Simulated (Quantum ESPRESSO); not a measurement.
# Landau coefficients, spontaneous moment and high-field susceptibility of FePt from fixed-moment calculations

Models of a ferromagnet that let the length of the moment vary, as well as its direction, need an energy as a function of that length. Such models are used for tetragonal, ordered FePt because its recording layers are written close to the Curie temperature. We ask whether two Landau coefficients, fitted to the fields that hold five moments, describe this energy, and whether they predict the field and energy at a larger moment left out of the fit.

## From the energy to a straight line

Let M be the spin moment of the cell, counted in Bohr magnetons. Time reversal turns M into −M and leaves the energy unchanged, so only even powers appear. Measured from M = 0,

E = ½AM² + ¼BM⁴ + ⅙CM⁶ + …

The holding field is the derivative

h = dE/dM = AM + BM³ + CM⁵ + …

A fixed-moment run supplies h directly. With N electrons, the two spin populations are N↑ = (N + M)/2 and N↓ = (N − M)/2. If their Fermi levels are μ↑ and μ↓, then at fixed N

dE = μ↑ dN↑ + μ↓ dN↓ = ½(μ↑ − μ↓) dM

so that h = ½(μ↑ − μ↓). With smeared occupations, E here is the free energy that includes the smearing term.

We now drop C and all higher terms, which is the one approximation of the model. Division by M gives the Arrott form, with X = M² and Y = h/M:

Y = A + BX

For A > 0 and B > 0 the state is paramagnetic, with dM/dh = 1/A at M = 0. For A < 0 and B > 0 the field vanishes at

M₀² = −A/B

and the slope there is

dh/dM = A + 3BM₀² = −2A

which is positive, so M₀ is a minimum of the energy. In an induction 𝓑 the quantity to be minimised is E − μ_B M𝓑. Hence h = μ_B𝓑, and the high-field susceptibility is

χ = dM/d𝓑 = μ_B/(dh/dM) = μ_B/(−2A)

Integrating h from M_l to M∗ carries the energy between them:

E∗ = E_l + ½A(M∗² − M_l²) + ¼B(M∗⁴ − M_l⁴)

## Fitting the five moments

The starting structure of one or more of the runs came from the Crystallography Open Database. Cell and atomic positions are the same at all moments.

| quantity | symbol | value | unit | origin |
| --- | --- | --- | --- | --- |
| withheld moment a cell | M^* | 4.522 | μB | setting of the series |
| moment of the last fitted row | M_l | 3.957 | μB | setting of the series |
| energy there, less that without spin polarisation | E_l | −572.18 | meV | computed [1] |

[1] Computed: Quantum ESPRESSO 7.5, DFT, PBE, plane waves with GBRV 1.5 PBE potentials, no spin-orbit coupling.

Constants: μ_B = 9.2740×10⁻²⁴ J/T; e = 1.6022×10⁻¹⁹ C.

Fitted rows; u = X less its mean, w = Y less its mean; the sums of the last two columns are S_xx and S_xy (computed: Quantum ESPRESSO 7.5, DFT, PBE, plane waves with GBRV 1.5 PBE potentials, no spin-orbit coupling):

| M (μB) | h (meV/μB) | X (μB²) | Y (meV/μB²) | u | w | u² | u·w |
| --- | --- | --- | --- | --- | --- | --- | --- |
| 1.696 | −322.3 | 2.8764 | −190.0 | −5.75126 | −136.00 | 33.08 | 782.2 |
| 2.261 | −357.0 | 5.1121 | −157.9 | −3.51556 | −103.90 | 12.36 | 365.3 |
| 2.826 | −284.4 | 7.9863 | −100.6 | −0.64136 | −46.60 | 0.41 | 29.9 |
| 3.392 | 40.1 | 11.5057 | 11.8 | 2.87804 | 65.80 | 8.28 | 189.4 |
| 3.957 | 659.5 | 15.6578 | 166.7 | 7.03014 | 220.70 | 49.42 | 1551.6 |
| sum |  | 43.1383 | −270.0 |  |  | 103.55 | 2918.4 |
| mean |  | 8.62766 | −54.00 |  |  |  |  |

Least squares makes Σ(Y − A − BX)² smallest. The derivative with respect to A gives A = Ȳ − BX̄. With u and w measured from the means, the derivative with respect to B gives Σu(w − Bu) = 0, or B = S_xy/S_xx. Thus

B = 2918.4/103.55 = 28.18 meV/μB⁴

A = −54.00 − 28.18 × 8.62766 = −297.13 meV/μB²

Residuals of the line, Y less (intercept + slope × X) (arithmetic):

| X | Y | line | residual |
| --- | --- | --- | --- |
| 2.8764 | −190.0 | −216.07 | 26.07 |
| 5.1121 | −157.9 | −153.07 | −4.83 |
| 7.9863 | −100.6 | −72.08 | −28.52 |
| 11.5057 | 11.8 | 27.10 | −15.30 |
| 15.6578 | 166.7 | 144.11 | 22.59 |

Two coefficients have been fitted to five rows, so three degrees of freedom remain. The root of the summed squared residuals divided by 3 is

s = 27 meV/μB²

The residuals are positive at both ends and negative between. This is curvature, not random scatter, and within the fitted range it has the sign of a positive C.

## Spontaneous moment and susceptibility

M₀ = √(297.13/28.18) = 3.25 μB

For χ, the ratio μ_B/e converts teslas to electronvolts, and 10³ converts these to meV:

χ = (9.2740×10⁻²⁴/1.6022×10⁻¹⁹) × 10³/(2 × 297.13) = 9.7×10⁻⁵ μB/T a cell

## The withheld moment

X∗ = 4.522² = 20.45 μB²

h∗ = 4.522 × (−297.13 + 28.18 × 20.45) = 1260 meV/μB

𝓑∗ = 1260 × 10⁻³ × 1.6022×10⁻¹⁹/9.2740×10⁻²⁴ = 21800 T

Such an induction is a device of the calculation, far outside what a laboratory can apply. For the energy, the two parts of the integral are

½A(M∗² − M_l²) = −(297.13/2) × (20.45 − 3.957²) = −711.9 meV

¼B(M∗⁴ − M_l⁴) = (28.18/4) × (20.45² − 3.957⁴) = (28.18/4) × 173.0 = 1219 meV

and therefore

E∗ = −572.18 − 711.9 + 1219 = −65 meV

If the residuals were independent and random, the variance of Ȳ would be s²/n and that of B would be s²/S_xx. The two errors are uncorrelated because Σu = 0. Adding s² for the new row gives

σ_pred = s√(1 + 1/n + (X∗ − X̄)²/S_xx)

σ_pred = 27 × √(1 + 1/5 + 11.82²/103.55) = 43 meV/μB²

| quantity | estimate | reference | unit | estimate less reference |
| --- | --- | --- | --- | --- |
| holding field at the withheld moment | 1260 | 1290 (a) | meV/μB | −30 (−2.3 %) |
| energy there, less that without spin polarisation | −65 | −9.7 (a) | meV | −55.3 |
| spontaneous moment, against a run with the moment free | 3.25 | 3.35 (b) | μB | −0.10 (−3.0 %) |

(a) Full calculation of the withheld moment, by Quantum ESPRESSO 7.5, DFT, PBE, plane waves with GBRV 1.5 PBE potentials, no spin-orbit coupling.

(b) Full calculation, as in [1].

## What the comparison shows

The references are fuller calculations at the same level as the fitted rows. They test the Landau form, not the accuracy of the functional against experiment. The occupations follow a Fermi–Dirac distribution whose width corresponds to an electronic temperature well above room temperature, and the energy differences include the change in the smearing term. Runs with another width, k mesh or cutoff were left out, so the dependence of the fields, energies and susceptibility on these settings is not known here.

The field is 30 meV/μB too low, or about 7 meV/μB² in Y, well inside σ_pred. The closeness nevertheless rests on cancellation. At M = 3.957 μB the line's field is already about 90 meV/μB too low. Over the next 0.565 μB the line gains about 60 on the calculated field, because its cubic term keeps steepening while the calculated field, steep at first, flattens towards the withheld moment. A positive C fitted to the same five rows would have raised the extrapolation and spoiled the hit.

The energy exposes what the end point hides. It is 55.3 meV too low, about a tenth of the calculated rise from the last fitted row. A straight chord between the two calculated fields gives a rise of about 550 meV, against about 510 meV from the Landau line. The low field along the way thus accounts for most of the miss. The remaining 10 meV or so comes from the calculated field itself, which bows above the chord between these two moments.

The spontaneous moment is 0.10 μB too small. Near the zero crossing the line lies some 15 to 20 meV/μB² above the calculated points. Divided by B and by 2M₀, this shifts the crossing down by about 0.1 μB, which is the whole miss.

Further members of the series, neither fitted nor withheld (far from the free moment, or at it) (computed: Quantum ESPRESSO 7.5, DFT, PBE, plane waves with GBRV 1.5 PBE potentials, no spin-orbit coupling):

| M (μB) | h (meV/μB) |
| --- | --- |
| 0.565 | −117.8 |
| 1.131 | −225.9 |
| 3.350 | 0.0 |

The further rows test the coefficient A and the susceptibility. At M = 0.565 μB, h/M is about −210 meV/μB², so A is a local coefficient and not the curvature at M = 0. Between 3.350 and 3.392 μB the field rises by 40.1 meV/μB, a slope of roughly 950 meV/μB², where the line gives −2A, about 590. The susceptibility from the line is therefore too large by a factor of about 1.6, and the local slope suggests about 6×10⁻⁵ μB/T a cell. This is a spin part only; the orbital part is left out. The value also belongs to the smearing and k mesh of these runs, since the slope depends on the states close to the two Fermi levels.

## What this says of FePt

Two coefficients locate the moment of FePt to 3 %, but they do not describe its stiffness. They come within 2.3 % of the calculated field at the withheld moment only through cancellation, and put the energy there 55.3 meV too low. From 2.826 μB up to the free moment, the calculated field rises by about 540 meV/μB² on average. Over the two steps above 3.392 μB the averages are (659.5 − 40.1)/0.565 = 1096 and (1290 − 659.5)/0.565 = 1116 meV/μB². For changes of about half a Bohr magneton, stretching the moment thus takes about twice as much field per unit of moment as shrinking it. Two similar averages do not make a constant slope, however. Over the first of these steps the calculated energy rises by less than a straight chord between the fields would give, and over the second by more. The field therefore steepens towards 3.957 μB and flattens again towards the withheld moment.

A possible reason for the steepening, conjectured here because no density of states is used, is that the majority d states of iron are almost full at the free moment. Further electrons moved into the majority spin would then enter a region with few states, and the two Fermi levels would separate quickly. This does not explain the later flattening. A quartic energy cannot follow that flattening whatever its cause, because with B > 0 its slope A + 3BM² keeps growing with M. For FePt, A and B serve as a rough local description, while the susceptibility is better taken from the calculated fields next to the free moment, once their dependence on smearing and k mesh has been tested.

Wall times in the study that this comes from, which may hold more runs than are used here (Quantum ESPRESSO, whole script, PBE, spin-polarised, FePt, 2 atoms, k-mesh 10×10×10, cutoff 544.2 eV): 10 runs, 47 to 71 s each, on 2 MPI ranks of Arm Neoverse V1, shared host.
